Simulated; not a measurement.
# YSi2 after a short run at 150 K: spectral function in the small cell's zone, part 3 of 3

How much of the parent's band structure survives atomic motion in YSi2 after a short run at 150 K?

DFT, LDA, plane-wave PAW, default files, scalar-relativistic.

So far. Step 3 (Effective bands): At the Fermi level the DOS is 13.33 states/eV a cell, and on the broadened curves Y 4d holds 42 % of the total there.

## (4) The host crystal

System of this step: YSi2. It takes space group P6/mmm (No. 191, hexagonal). Conventional cell: a = 3.850 Å, b = 3.850 Å, c = 4.140 Å, α = 90.00°, β = 90.00°, γ = 120.00°. Nearest to Y lie 12 Si at 3.04 Å. Nearest to Si lie 3 Si at 2.22 Å and 6 Y at 3.04 Å. Farther neighbours are not listed.

The perfect host is the reference for the supercell.

The input, input.yaml:

```yaml
crystal:
  lattice:
    - [3.85, 0.0, 0.0]
    - [-1.925, 3.3341978046, 0.0]
    - [0.0, 0.0, 4.14]
  atoms:
    - { symbol: "Y", position: [0.0, 0.0, 0.0] }
    - { symbol: Si, position: [0.6666666667, 0.3333333333, 0.5] }
    - { symbol: Si, position: [0.3333333333, 0.6666666667, 0.5] }
kpoints:
  mp_grid: { grid: [12, 12, 10] }
  band_path:
    path:
      - [0.0, 0.0, 0.0]
      - [0.5, 0.0, 0.0]
      - [0.333333, 0.333333, 0.0]
      - [0.0, 0.0, 0.0]
      - [0.0, 0.0, 0.5]
      - [0.5, 0.0, 0.5]
      - [0.333333, 0.333333, 0.5]
    npoints: 11
scf:
  occupations: { method: fermi_dirac, width: 0.05 }
  n_extra_bands: 12
hamiltonian:
  xc: lda
  pseudopotentials: { kind: paw }
output:
  forces: true
  stress: true
  dos:
    projected: true
    de: 0.05
    e_range: [-30, 12]
    nscf_kmesh: { grid: [18, 18, 14] }
  fatbands: true
```

The run is started by

```bash
$ dft run input.yaml --threads 4 --pin off --max-ram 10240MiB --backend cpu --events-out ev --progress --plain --runs-dir out
```

Numbers of over 12 decimals in the logs are rounded to 6 here.

The log of the run:

```text
[...]
Crystal: 3 atoms, lattice volume = 53.144 Å³
Basis set: ecut = 420 eV, 1057 PW (Γ)
Bands: 22, of which v1, the nominal top of the filled ones, is band 10 counted from 1 (9 counted from 0)
Symmetry: 24 space group operations
[...]
k-points: 114 of 1440
[...]
SCF iter   1: F=—  HF=-4964.545407 eV  |F-HF|=—  |Δ(HF+E_count)|=         —  Δρ=4.55e-3  dr2=6.01e-3  ethr=1.77e-3  ⟨swp⟩=5.2  Hψ=13219  notcnv=0  defer=173
[...]
SCF iter   7: F=-4964.543779 eV  HF=-4964.543779 eV  |F-HF|=2.72e-9  |Δ(HF+E_count)|=   1.41e-7  Δρ=1.62e-6  dr2=3.21e-9  ethr=5.26e-10  ⟨swp⟩=9.0  Hψ=11292  notcnv=0
SCF 1 converged in 7 iterations: F = -4964.543779 eV  dr2 = 3.21e-9
[...]
SCF converged after 7 iterations
Free energy (F): -4964.543779 eV
[...]
Internal energy: -4964.529322 eV  (E = F + TS)
E sigma→0 (E₀):  -4964.536551 eV
Entropy (-TS):   -0.014457 eV (-4.819 meV/atom)
Fermi energy:    11.799003 eV
[...]
--- Stress (GPa, compression-positive) ---
       10.007243       0.000000      -0.000000
       -0.000000      10.007243      -0.000000
       -0.000000      -0.000000      -4.935509
  P = ⅓ Tr σ = 5.0263 GPa (50.263 kbar)
--- Band table (eV; the first three rows and the last of 114) ---
  k-point 0: bands = [... 6 lower, 8.4502, 8.7019, 9.8004, 11.7794, 13.0139, 13.0139, 14.2903, 14.2903, ... 8 higher]
  k-point 1: bands = [... 6 lower, 8.5027, 8.5027, 10.4713, 11.8431, 12.5161, 12.5161, 14.7281, 14.7281, ... 8 higher]
  k-point 2: bands = [... 6 lower, 8.6518, 8.6518, 11.4721, 11.8364, 11.8364, 12.0274, 13.9716, 13.9716, ... 8 higher]
  k-point 113: bands = [... 6 lower, 6.2519, 8.7433, 8.7433, 13.1269, 14.9939, 14.9939, 15.5437, 16.1484, ... 8 higher]
```

Run time: 4.4 s. Hardware: 4 threads of AMD EPYC 7B13 (Zen 3), shared host; peak memory 0.49 GiB; 16 s of CPU time.

This step gave:

```
free energy             : -4964.5438 eV
energy at zero smearing : -4964.5366 eV
smearing term TS        : 0.01446 eV
Fermi energy            : 11.80 eV
symmetry operations     : 24
pressure                : 5.026 GPa
DOS at the Fermi level  : 1.589 states/eV/cell
```

Electronic bands along the path, in eV, zero at the Fermi level; # counts the bands kept:

| point | #2 | #3 | #4 | #5 | #6 | #7 | #8 | #9 |
| --- | --- | --- | --- | --- | --- | --- | --- | --- |
| Γ | -3.37 | -3.37 | -3.12 | -2.02 | -0.04 | 1.19 | 1.19 | 2.47 |
| 0.45 of the way | -5.95 | -3.73 | -3.25 | -1.89 | 0.12 | 1.79 | 1.82 | 1.98 |
| M | -9.16 | -4.13 | -3.31 | -2.69 | 0.35 | 1.21 | 2.11 | 2.80 |
| 0.45 of the way | -9.04 | -5.52 | -3.11 | -1.22 | -0.94 | 1.86 | 2.51 | 2.87 |
| K | -9.25 | -6.71 | -2.33 | -2.33 | 0.86 | 0.86 | 1.65 | 4.91 |
| 0.45 of the way | -6.90 | -4.90 | -3.23 | -1.06 | 0.14 | 0.50 | 1.70 | 3.11 |
| Γ | -3.37 | -3.37 | -3.12 | -2.02 | -0.04 | 1.19 | 1.19 | 2.47 |
| 0.45 of the way | -5.04 | -3.12 | -3.12 | -0.15 | -0.15 | -0.07 | 0.27 | 1.93 |
| A | -6.50 | -2.65 | -2.65 | -0.95 | -0.95 | 0.59 | 0.59 | 0.93 |
| 0.45 of the way | -5.66 | -5.59 | -3.96 | -1.26 | -0.49 | 1.37 | 1.43 | 2.55 |
| L | -8.24 | -4.77 | -3.58 | -3.29 | -0.34 | 2.65 | 4.07 | 4.17 |
| 0.45 of the way | -8.50 | -5.19 | -3.34 | -3.26 | 0.78 | 2.19 | 3.66 | 4.09 |
| H | -9.44 | -5.57 | -3.08 | -3.08 | 1.30 | 3.17 | 3.17 | 3.72 |

Of the projections kept (Y s, Y d, Si s, Si p, not projected), the largest for each band there; the rest of the weight can lie on other orbitals:

| point | #2 | #3 | #4 | #5 | #6 | #7 | #8 | #9 |
| --- | --- | --- | --- | --- | --- | --- | --- | --- |
| Γ | Si p 0.80 | Si p 0.80 | Si p 0.96 | Y d 0.76 | Si s 0.92 | Si p 0.91 | Si p 0.91 | Y d 0.97 |
| M | Si p 0.50 | Si p 0.98 | Si p 0.56 | Y d 0.61 | Si p 0.91 | Y d 0.90 | Y d 0.40 | not projected 1.00 |
| K | Si s 0.52 | Si p 0.80 | Si p 0.54 | Si p 0.54 | Y d 0.73 | Y d 0.73 | Y d 0.72 | not projected 1.00 |
| Γ | Si p 0.80 | Si p 0.80 | Si p 0.96 | Y d 0.76 | Si s 0.92 | Si p 0.91 | Si p 0.91 | Y d 0.97 |
| A | Si p 0.68 | Si p 0.99 | Si p 0.99 | Y d 0.54 | Y d 0.54 | Y d 0.93 | Y d 0.93 | Si s 0.97 |
| L | Si p 0.55 | Si p 0.80 | Y d 0.45 | Si p 0.93 | Si s 0.48 | Y d 0.63 | Y d 0.99 | Y d 0.72 |

The DOS has structure finer than the step of the table below, so its rows give means over 2 eV, whole bins alone (the curve runs from -24.3 to 10.1 eV). Peaks (eV: height): total -22.7: 23.6, 4.2: 3.31; Si 3p -22.7: 0.753, -3.3: 2.12, -0.2: 0.709, 5.8: 0.665; Y 4d -3.3: 0.782, 2.5: 1.56, 3.8: 1.75, 4.2: 1.94; Si 3s -10.5: 0.645, -8.7: 0.328, -0.4: 0.293, 4.2: 0.321; Y 5p* 7.6: 1.07, 8.3: 1.17, 9.3: 1.23, 9.9: 1.20.

* holds the states left over by the projection beside any projected weight of its own. The DOS by E, zero at the Fermi level; means over each step; values in states/eV/cell:

| E (eV) | total | Si 3p | Y 4d | Si 3s | Y 5p* | Y 5s | Y 4p |
| --- | --- | --- | --- | --- | --- | --- | --- |
| -22 | 3.00 | 0.0638 | 0.00725 | 0.0105 | 0 | 0.00454 | 2.91 |
| -20 | 0 | 0 | 0 | 0 | 0 | 0 | 0 |
| -18 | 0 | 0 | 0 | 0 | 0 | 0 | 0 |
| -16 | 0 | 0 | 0 | 0 | 0 | 0 | 0 |
| -14 | 0 | 0 | 0 | 0 | 0 | 0 | 0 |
| -12 | 0.482 | 0.0728 | 0.0293 | 0.311 | 0.0144 | 0.0537 | 0 |
| -10 | 0.548 | 0.150 | 0.0698 | 0.304 | 0.0135 | 0.00961 | 0 |
| -8 | 0.599 | 0.285 | 0.0642 | 0.232 | 0.0111 | 0.00699 | 0 |
| -6 | 0.752 | 0.537 | 0.0760 | 0.0902 | 0.0127 | 0.0365 | 0 |
| -4 | 1.60 | 1.23 | 0.260 | 0.0325 | 0.0369 | 0.0459 | 0 |
| -2 | 0.925 | 0.368 | 0.488 | 0.0262 | 0.0328 | 0.0108 | 0 |
| 0 | 1.23 | 0.436 | 0.491 | 0.173 | 0.0986 | 0.0334 | 0 |
| 2 | 2.27 | 0.378 | 1.19 | 0.213 | 0.296 | 0.196 | 0 |
| 4 | 2.69 | 0.533 | 1.40 | 0.239 | 0.389 | 0.134 | 0 |
| 6 | 1.87 | 0.572 | 0.476 | 0.130 | 0.557 | 0.134 | 0 |
| 8 | 1.83 | 0.413 | 0.252 | 0.0871 | 0.925 | 0.154 | 0 |

Recipe: projected DOS times atomic cross section and asymmetry factor (linear light, 0° from the polarisation), occupied states only, Fermi edge at 300 K, a Lorentzian width of 0.2 eV growing by 0.03 eV per eV of binding energy, and a resolution of 0.6 eV. Curves are cut 10 eV under the photon energy, above any shell that the free atom's threshold puts out of reach, or at the lower edge of the window: 11.2 eV at 21.2 eV, 24.3 eV at 60 eV, 24.3 eV at 100 eV, 24.3 eV at 1486.7 eV and 24.3 eV at 9251.7 eV. Matrix elements of the solid and inelastic losses aren't modelled, nor non-dipole terms, which matter above 3 keV.

Share of each shell in the spectrum's area (%), by photon energy:

| shell | 21.2 eV | 60 eV | 100 eV | 1486.7 eV | 9251.7 eV |
| --- | --- | --- | --- | --- | --- |
| Y 5s | 0.1 | 0.5 | 0.8 | 0.6 | 1.9 |
| Y 4p | 0.0 | 38.2 | 17.0 | 81.9 | 85.1 |
| Y 4d | 88.2 | 5.9 | 2.3 | 5.6 | 0.8 |
| Si 3s | 3.4 | 19.3 | 25.6 | 9.1 | 11.6 |
| Si 3p | 7.8 | 36.0 | 54.3 | 2.7 | 0.4 |

At this lattice the functional leaves a pressure of 5.0 GPa, which widens the bands against the functional's own equilibrium. At the Fermi level the DOS is 1.59 states/eV a cell, and on the broadened curves Y 4d holds 41 % of the total there.

## (5) Results

| Property | Result |
| --- | --- |
| least gap of the main run, on its meshes and path | under 0.05 eV or none |
| weight of the stored levels near the edges (6 eV each way at most) held by levels of under half a state | 25 %, in 15.8 levels a point |
| strongest listed peak within 13 eV of the zero, at 1486.7 eV | 0.3 eV binding, mostly Y 4d |
| strongest listed peak within 13 eV of the zero, at 21.2 eV | 1.6 eV binding, mostly Y 4d |
| Y 4d centre of the filled part | -3.44 eV (2.4 states an atom) |

In words: In YSi2 after a short run at 150 K, 51 % of the unfolded weight of the stored levels near the edges (6 eV each way at most) lies in levels of weight 0.8 or more, which follow one band of the small cell, and 25 % in levels under 0.5; close or degenerate levels can share a band's weight without a visible splitting, and the cell has no clear gap on its mesh. At 21.2 eV the valence spectrum has its highest listed peaks within 10.8 eV at 0.3 eV (Y 4d), 1.6 eV (Y 4d) and 3.2 eV (Y 4d). At 1486.7 eV the valence spectrum has its highest listed peaks within 13 eV at 0.3 eV (Y 4d), 1.6 eV (Y 4d), 3.3 eV (Y 4d), 8.4 eV (Si 3s) and 10.7 eV (Si 3s), and the deeper Y 4p line at 22.6 eV is higher still (without the spin–orbit splitting that a measurement shows). The shell named is the one with most of the intensity, cross sections included, not always the one with most states there. Point labels of the unfolded spectra are those of the small cell's ideal zone; band tables of other cells use their own zones, and a strained cell shifts the points a little. One cell of 24 atoms and one direction of each star were sampled; over many such cells the split levels would merge into broadened bands.

[Logs are printed without paths, hosts, clocks, repeated set-up lines and the standing remarks that a program may print on its own settings, such as how far it seeks lower states.]

[Hosts, paths, dates, database ids (printed as entryN), source tags and the programs' standing remarks are cut or masked in the printed files.]

[Maps of the electrostatic potential energy from the program leave out the sawtooth potential of an applied field or a dipole correction, so their vacuum need not be flat; work functions include it.]
